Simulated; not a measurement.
# ZnBr2: the band gap under zero-point and thermal motion, part 3 of 6

How does the gap of ZnBr2 change when the atoms vibrate? The cell was relaxed beforehand at this level; its volume lies 17.0 % under that of the starting entry.

DFT PBEsol, scalar-relativistic, plane waves, PAW; PAW set soft_1.

So far, gap on the ground-state mesh (eV): step 2 (tight relaxation) 3.20; step 3 (curvature at the band edges) 3.20.

### Step 5. Phonons

Input file input.yaml:

```yaml
crystal:
  lattice:
    - [3.2111248034, -1.857682072, -0.2071114301]
    - [3.2111248034, 1.857682072, -0.2071114301]
    - [-1.7168275368, 0.0, 6.6568150766]
  atoms:
    - { symbol: Zn, position: [0.0, 0.0, 0.0] }
    - { symbol: Br, position: [0.2585673126, 0.2585673126, 0.7752498159] }
    - { symbol: Br, position: [0.7414326874, 0.7414326874, 0.2247501841] }
kpoints:
  mp_grid: { grid: [9, 9, 4] }
hamiltonian:
  xc: pbesol
  pseudopotentials: { kind: paw, paw: { folder: soft_1 }, xc_functional: pbe }
scf:
  occupations: { method: fixed }
output:
  eigenvalues: true
phonons:
  method: dfpt
  qmesh: [3, 3, 1]
  temperatures: { t_max: 1000, t_step: 50 }
  qpath:
    path:
      - [[0.0, 0.0, 0.0], [-0.34227954, 0.34227954, 0.0]]
      - [[-0.65772046, -0.34227954, 0.0], [-0.5, -0.5, 0.0], [0.0, 0.0, 0.0], [-0.5, -0.5, 0.5], [-0.68463325, -0.31536675, 0.5]]
      - [[-0.31536675, 0.31536675, 0.5], [0.0, 0.0, 0.5], [0.0, 0.0, 0.0]]
      - [[-0.5, 0.0, 0.5], [0.0, 0.0, 0.0], [-0.5, 0.0, 0.0]]
    npoints: 10
```

Command:

```console
dft run input.yaml --threads 4 --pin off --max-ram 10240MiB --backend cpu --events-out ev --progress --plain --runs-dir out
```

Numbers of over 12 decimals in the logs are rounded to 6 here.

What it wrote:

```text
[...]
Crystal: 3 atoms, lattice volume = 78.098 Å³
Basis set: ecut = 420 eV, 1533 PW (Γ), exchange–correlation on 50×50×96 points (8 copies of the dense FFT grid, shifted against one another)
Bands: 17, of which v1, the nominal top of the filled ones, is band 13 counted from 1 (12 counted from 0)
Symmetry: 4 space group operations
k-points: 95 of 324
[...]
SCF iter   1: F=—  HF=-8757.539602 eV  |F-HF|=—  |Δ(HF+E_count)|=         —  Δρ=7.01e-2  dr2=4.02e0  ethr=3.10e-3  ⟨swp⟩=4.9  Hψ=7778  notcnv=0  defer=177
[...]
SCF iter  13: F=-8756.316600 eV  HF=-8756.316600 eV  |F-HF|=3.64e-12  |Δ(HF+E_count)|=  7.28e-12  Δρ=2.64e-8  dr2=8.68e-13  ethr=1.00e-12  ⟨swp⟩=6.6  Hψ=8157  notcnv=0
SCF 1 converged in 13 iterations: F = -8756.316600 eV  dr2 = 8.68e-13
[...]
DFPT response loops at q = (0, 0, 0) (fractional): preconditioner auto → Resta (q_TF=auto, 2.271 Å⁻¹)  ε∞=4.3 (no band partly filled); β = 1.00, the filter's whole step (`scf.mixing.beta` (0.50) is not read by the response loops at its default; to damp them type it under 1.00, their step now; it binds the ground state too); Broyden in place of MSR1
[...]
SCF converged after 13 iterations
Free energy (F): -8756.316600 eV
[...]
Internal energy: -8756.316600 eV  (E = F + TS)
E sigma→0 (E₀):  -8756.316600 eV
Fermi energy:    3.246134 eV
[...]
--- Band table (eV; the first three rows and the last of 95) ---
  k-point 0: bands = [... 9 lower, 2.9116, 2.9118, 3.1719, 3.1721, 6.4609, 8.6454, 11.0866, 11.0883]
  k-point 1: bands = [... 9 lower, 2.8850, 2.8855, 3.1961, 3.1965, 6.9884, 8.6572, 11.1327, 11.1342]
  k-point 2: bands = [... 9 lower, 2.8621, 2.8628, 3.2166, 3.2174, 7.4995, 8.6466, 11.1813, 11.1826]
  k-point 94: bands = [... 9 lower, 1.2343, 1.2947, 2.5357, 2.7115, 7.2317, 10.2243, 11.3166, 11.6128]
--- Phonons (Γ-DFPT): 6 representative perturbations + reference (Σ response iterations 18) ---
  ASR residual: 6.099e-5 → 0.000e0 eV/Å²; symmetrization residual: 4.422e-6 eV/Å²
  ASR residual per site (eV/Å²): 6.10e-5 9.80e-6 9.80e-6
  Γ frequencies (cm⁻¹): 0.00 0.00 0.00 72.87 72.88 109.46 109.59 157.04 199.95
--- Phonons (arbitrary-q DFPT): 4 irreducible q on the 3×3×1 mesh ---
  q = [0.0000, 0.0000, 0.0000] (star 1, of the zone-centre solve; hermiticity 1.30e-6, symmetrization 6.32e-14): -0.00 -0.00 0.00 72.87 72.88 109.46 109.59 157.04 199.95
  q = [0.0000, 0.3333, 0.0000] (star 4, 6 solved perturbations on 324 of 324 k-point pairs: no pair is spared here; hermiticity 1.89e-6, symmetrization 2.11e-11): 44.07 57.51 77.67 95.56 123.08 129.02 140.31 152.16 189.00
[...]
sum rule: each row above includes the acoustic sum rule's correction from the zone centre's row sums; it moved no ω² by more than (0.50 cm⁻¹)²
  mesh force constants: q→R imaginary residual 0.00e0; ASR residual 6.099e-5 → 0.000e0 eV/Å²; symmetrization residual 2.665e-15 eV/Å²
  interpolated dispersion: 94 rows × 9 modes
  density of states and harmonic sums: on the 21×21×10 q-mesh, interpolated from the force constants of a 3×3×1 supercell (no non-analytic term)
  largest difference from the sums on the solved wave vectors: F 6.72e-2 eV, S 8.59e-5 and C_V 1.87e-5 eV/K
  zero-point energy: 0.061756 eV/cell   skipped modes (ω ≤ 0): 153, of them read as no rigid motion or as one in doubt: 150 (1.152e-1 modes/cell left out, lowest -21.82 cm⁻¹)   left out of the sums: 1.29e-2 of the cell's modes: C_V's classical limit lies that fraction below 3 k_B per atom; for a crystal, a wire or a layer, F and S can be off by more, and a phonons.interpolated_qmesh denser along its periods is the remedy for the sampling
```

Elapsed: 2.5 min, on 4 threads of Arm Neoverse V1, shared host; peak memory 1.3 GiB.

This step gave:

```yaml
free_energy: -8756.3166 eV
vbm_k: 0, 0.1111, -0.5
cbm_k: 0, 0, 0
lowest_on_path: -21.51 cm⁻¹
zero_point_energy: 0.06176 eV/cell
unstable_on_mesh: no
share_imaginary: 0.0126
highest_frequency: 204.7 cm⁻¹
mean_frequency: 112.1 cm⁻¹
gap_on_the_ground_state_mesh: 3.215 eV
```

No LO-TO term. The phonon branches at the labelled points (cm⁻¹):

```
     point  branch 1  branch 2  branch 3  branch 4  branch 5  branch 6  branch 7  branch 8  branch 9
         Γ         0         0         0        73        73       110       110       157       200
   halfway        35        61        86        94       100       134       148       156       176
         C        60        85        86       118       121       130       146       164       167
jump to C2        60        85        86       118       121       130       146       164       167
   halfway        58        77        87       100       104       140       148       159       189
        Y2        60        67        73       103       103       125       153       162       202
   halfway        27        47        77        81       119       121       144       156       181
         Γ         0         0         0        73        73       110       110       157       200
   halfway        31        47        77        79       120       121       143       156       181
        M2        60        67        73       102       105       125       154       160       201
   halfway        58        79        91       102       106       143       146       157       185
         D        59        86        87       114       122       131       147       162       167
jump to D2        59        86        87       114       122       131       147       162       167
   halfway        31        54        80        92       103       133       146       160       173
         A       -19        -3        20        69        73       110       110       159       200
   halfway       -13        -2        14        71        73       110       110       158       200
         Γ         0         0         0        73        73       110       110       157       200
jump to L2        59        65        77       103       105       123       153       162       197
   halfway        28        50        76        80       118       121       145       157       178
         Γ         0         0         0        73        73       110       110       157       200
   halfway        28        48        77        80       118       121       145       157       178
        V2        60        67        73       102       107       125       154       160       196
```

The phonon branches as a text plot (rows in cm⁻¹; labels by their first letter):

```
    197 |*         *****  ****   ****         *******   ****   **
    188 | *                   * *    *       *       * *      *
    178 |  * ***  *     **     *         **           *     **
    169 |   *   **                    ***  **
    160 |*** * ******** ********  ******** * ******** ******** **
    150 |    ***********        ************       ***        ***
    141 |  **     *    ***     ***   **  ** *        **     ***
    132 |   ****** *          * *   *  **  *         * *      *
    123 | **   ***  *******  * *****   **   **     **** *  ******
    113 |**   * ***   *   *****       *  *   ****** *  *****   **
    104 |   **    *****  *        ****  * ***      **       *  **
     95 |  * ***       *      *  *   *   * *         * *      *
     85 | * ** *****    * *  *  *   * *** * **          *  *
     76 |**** *    *******************   * * ********************
     67 |           ***  *        **      * * ***  **       *  **
     57 |  * * *********        ********** *       ***        ***
     48 |   * *        **     ** *          *         **     *
     39 | ** *           **  *  *         *  *       *  *  ** *
     30 | *             *     **           * *        **     *
     20 |*  *             ** *                ***       ****
     11 |* *             * *                *    *       ** *
      2 |                   * *                ****
     -8 |**                * *                   **    *****
    -17 |                 *                  ****
         Γ      C|C Y       Γ      M  D|D      A Γ|L     Γ      V
```

The phonon density of states has structure finer than the step of the table below, so its rows give means over 5 cm⁻¹, whole bins alone (the curve runs from -23 to 201 cm⁻¹). Peaks (cm⁻¹: height): 57.0: 0.0995, 79.0: 0.0958, 89.0: 0.105, 137.0: 0.0872, 147.0: 0.111, 153.0: 0.105, 157.0: 0.114.

Tetrahedra on 21 21 10, mean over bins of 2 cm⁻¹. The phonon density of states by wavenumber; means over each step:

```
wavenumber (cm⁻¹)  phonon density of states (1/cm⁻¹/cell)
              -20                                 0.00586
              -15                                 0.00670
              -10                                 0.00558
               -5                                 0.00280
                0                                 0.00260
                5                                 0.00306
               10                                 0.00416
               15                                 0.00665
               20                                 0.00977
               25                                  0.0127
               30                                  0.0158
               35                                  0.0191
               40                                  0.0233
               45                                  0.0291
               50                                  0.0383
               55                                  0.0667
               60                                  0.0599
               65                                  0.0355
               70                                  0.0380
               75                                  0.0696
               80                                  0.0895
               85                                  0.0727
               90                                  0.0692
               95                                  0.0540
              100                                  0.0723
              105                                  0.0675
              110                                  0.0683
              115                                  0.0517
              120                                  0.0394
              125                                  0.0348
              130                                  0.0411
              135                                  0.0606
              140                                  0.0682
              145                                  0.0781
              150                                  0.0893
              155                                  0.0968
              160                                  0.0783
              165                                  0.0136
              170                                 0.00932
              175                                  0.0327
              180                                  0.0489
              185                                  0.0379
              190                                  0.0333
              195                                  0.0282
```

### Step 6. The crystal at rest

The undisplaced cell with the same mesh and settings, so that errors cancel in the differences.

System of this step: ZnBr2. Symmetry: R-3m, No. 166, trigonal system. The conventional cell has a = 3.716 Å, b = 3.716 Å, c = 19.598 Å, α = 90.00°, β = 90.00°, γ = 120.00°. Nearest to Zn lie 6 Br at 2.60 Å. Nearest to Br lie 3 Zn at 2.60 Å. Farther neighbours and most contacts between anions are not listed. That group holds within 0.01 Å; judged at 0.001 Å it is C2/m (No. 12).

Input file input.yaml:

```yaml
crystal:
  lattice:
    - [9.6333744102, -5.573046216, -0.6213342903]
    - [9.6333744102, 5.573046216, -0.6213342903]
    - [-1.7168275368, 0.0, 6.6568150766]
  atoms:
    - { symbol: Zn, position: [0.0, 0.0, 0.0] }
    - { symbol: Zn, position: [0.3333333333, 0.0, 0.0] }
    - { symbol: Zn, position: [0.6666666667, 0.0, 0.0] }
    - { symbol: Zn, position: [0.0, 0.3333333333, 0.0] }
    - { symbol: Zn, position: [0.3333333333, 0.3333333333, 0.0] }
    - { symbol: Zn, position: [0.6666666667, 0.3333333333, 0.0] }
    - { symbol: Zn, position: [0.0, 0.6666666667, 0.0] }
    - { symbol: Zn, position: [0.3333333333, 0.6666666667, 0.0] }
    - { symbol: Zn, position: [0.6666666667, 0.6666666667, 0.0] }
    - { symbol: Br, position: [0.0861891042, 0.0861891042, 0.7752498159] }
    - { symbol: Br, position: [0.4195224375, 0.0861891042, 0.7752498159] }
    - { symbol: Br, position: [0.7528557709, 0.0861891042, 0.7752498159] }
    - { symbol: Br, position: [0.0861891042, 0.4195224375, 0.7752498159] }
    - { symbol: Br, position: [0.4195224375, 0.4195224375, 0.7752498159] }
    - { symbol: Br, position: [0.7528557709, 0.4195224375, 0.7752498159] }
    - { symbol: Br, position: [0.0861891042, 0.7528557709, 0.7752498159] }
    - { symbol: Br, position: [0.4195224375, 0.7528557709, 0.7752498159] }
    - { symbol: Br, position: [0.7528557709, 0.7528557709, 0.7752498159] }
    - { symbol: Br, position: [0.2471442291, 0.2471442291, 0.2247501841] }
    - { symbol: Br, position: [0.5804775625, 0.2471442291, 0.2247501841] }
    - { symbol: Br, position: [0.9138108958, 0.2471442291, 0.2247501841] }
    - { symbol: Br, position: [0.2471442291, 0.5804775625, 0.2247501841] }
    - { symbol: Br, position: [0.5804775625, 0.5804775625, 0.2247501841] }
    - { symbol: Br, position: [0.9138108958, 0.5804775625, 0.2247501841] }
    - { symbol: Br, position: [0.2471442291, 0.9138108958, 0.2247501841] }
    - { symbol: Br, position: [0.5804775625, 0.9138108958, 0.2247501841] }
    - { symbol: Br, position: [0.9138108958, 0.9138108958, 0.2247501841] }
kpoints:
  mp_grid: { grid: [2, 2, 2] }
hamiltonian:
  xc: pbesol
  pseudopotentials: { kind: paw, paw: { folder: soft_1 }, xc_functional: pbe }
scf:
  occupations: { method: gaussian, width: 0.01 }
  n_extra_bands: 8
output:
  stress: true
  eigenvalues: true
  eigenstates:
    kpoints: [[0.633530255, 0.633530255, 0.687271821], [0.5, 0.5, 0.0]]
```

What it wrote:

```text
[...]
Crystal: 27 atoms, lattice volume = 702.882 Å³
Basis set: ecut = 420 eV, 13773 PW (Γ)
Bands: 125, of which v1, the nominal top of the filled ones, is band 117 counted from 1 (116 counted from 0)
Symmetry: 36 space group operations
[...]
k-points: 6 of 8
[...]
SCF iter   1: F=—  HF=-78817.825850 eV  |F-HF|=—  |Δ(HF+E_count)|=         —  Δρ=7.02e-2  dr2=3.66e1  ethr=3.10e-3  ⟨swp⟩=7.0  Hψ=3619  notcnv=0
[...]
SCF iter   9: F=-78806.818622 eV  HF=-78806.818622 eV  |F-HF|=3.59e-7  |Δ(HF+E_count)|=   1.02e-5  Δρ=2.97e-6  dr2=6.93e-8  ethr=4.27e-11  ⟨swp⟩=9.3  Hψ=4362  notcnv=0
SCF 1 converged in 9 iterations: F = -78806.818622 eV  dr2 = 6.93e-8
[...]
SCF converged after 9 iterations
Free energy (F): -78806.818622 eV
[...]
Internal energy: -78806.818622 eV  (E = F + TS)
E sigma→0 (E₀):  -78806.818622 eV
Fermi energy:    4.844902 eV
[...]
--- Stress (GPa, compression-positive) ---
        0.010513       0.000000      -0.012457
        0.000000       0.025471       0.000000
       -0.012457       0.000000       0.028385
  P = ⅓ Tr σ = 0.0215 GPa (0.215 kbar)
--- Band table (eV; the first three rows and the last of 6) ---
  k-point 0: bands = [... 113 lower, 3.1122, 3.1122, 3.1735, 3.1736, 6.4620, 7.1132, 7.1132, 7.3380, ... 4 higher]
  k-point 1: bands = [... 113 lower, 3.1276, 3.1276, 3.2183, 3.2188, 7.0350, 7.0350, 7.0350, 7.0350, ... 4 higher]
  k-point 2: bands = [... 113 lower, 2.9979, 2.9979, 3.1711, 3.1711, 6.9298, 7.2211, 7.2211, 7.4720, ... 4 higher]
  k-point 5: bands = [... 113 lower, 2.9301, 2.9396, 3.2121, 3.2121, 6.9301, 7.2217, 7.2217, 7.2217, ... 4 higher]
```

Elapsed: 15 s, on 4 threads; peak memory 2.1 GiB.

This step gave:

```yaml
free_energy: -78806.8186 eV
pressure: 0.02146 GPa
energy_per_atom: -2918.7711 eV
```

From the run's Fermi level; bands 1 to 117 are filled. Levels at the listed points:

```
    k1      k2      k3  band 115 (eV)  band 116 (eV)  band 117 (eV)  band 118 (eV)  band 119 (eV)  band 120 (eV)
0.6335  0.6335  0.6873         -1.849         -1.708         -1.594          1.905          2.247          2.247
   0.5     0.5       0         -1.744         -1.643         -1.643          1.605          2.651          2.651
```

The run ends at a pressure of 0.02 GPa.

[end of part 3 of 6]

[Launcher and loader lines and one remark on files are left out of these logs.]

[Logs are printed without paths, hosts, clocks, repeated set-up lines and the standing remarks that a program may print on its own settings, such as how far it seeks lower states.]

[Hosts, paths, dates, database ids (printed as entryN), source tags and the programs' standing remarks are cut or masked in the printed files.]
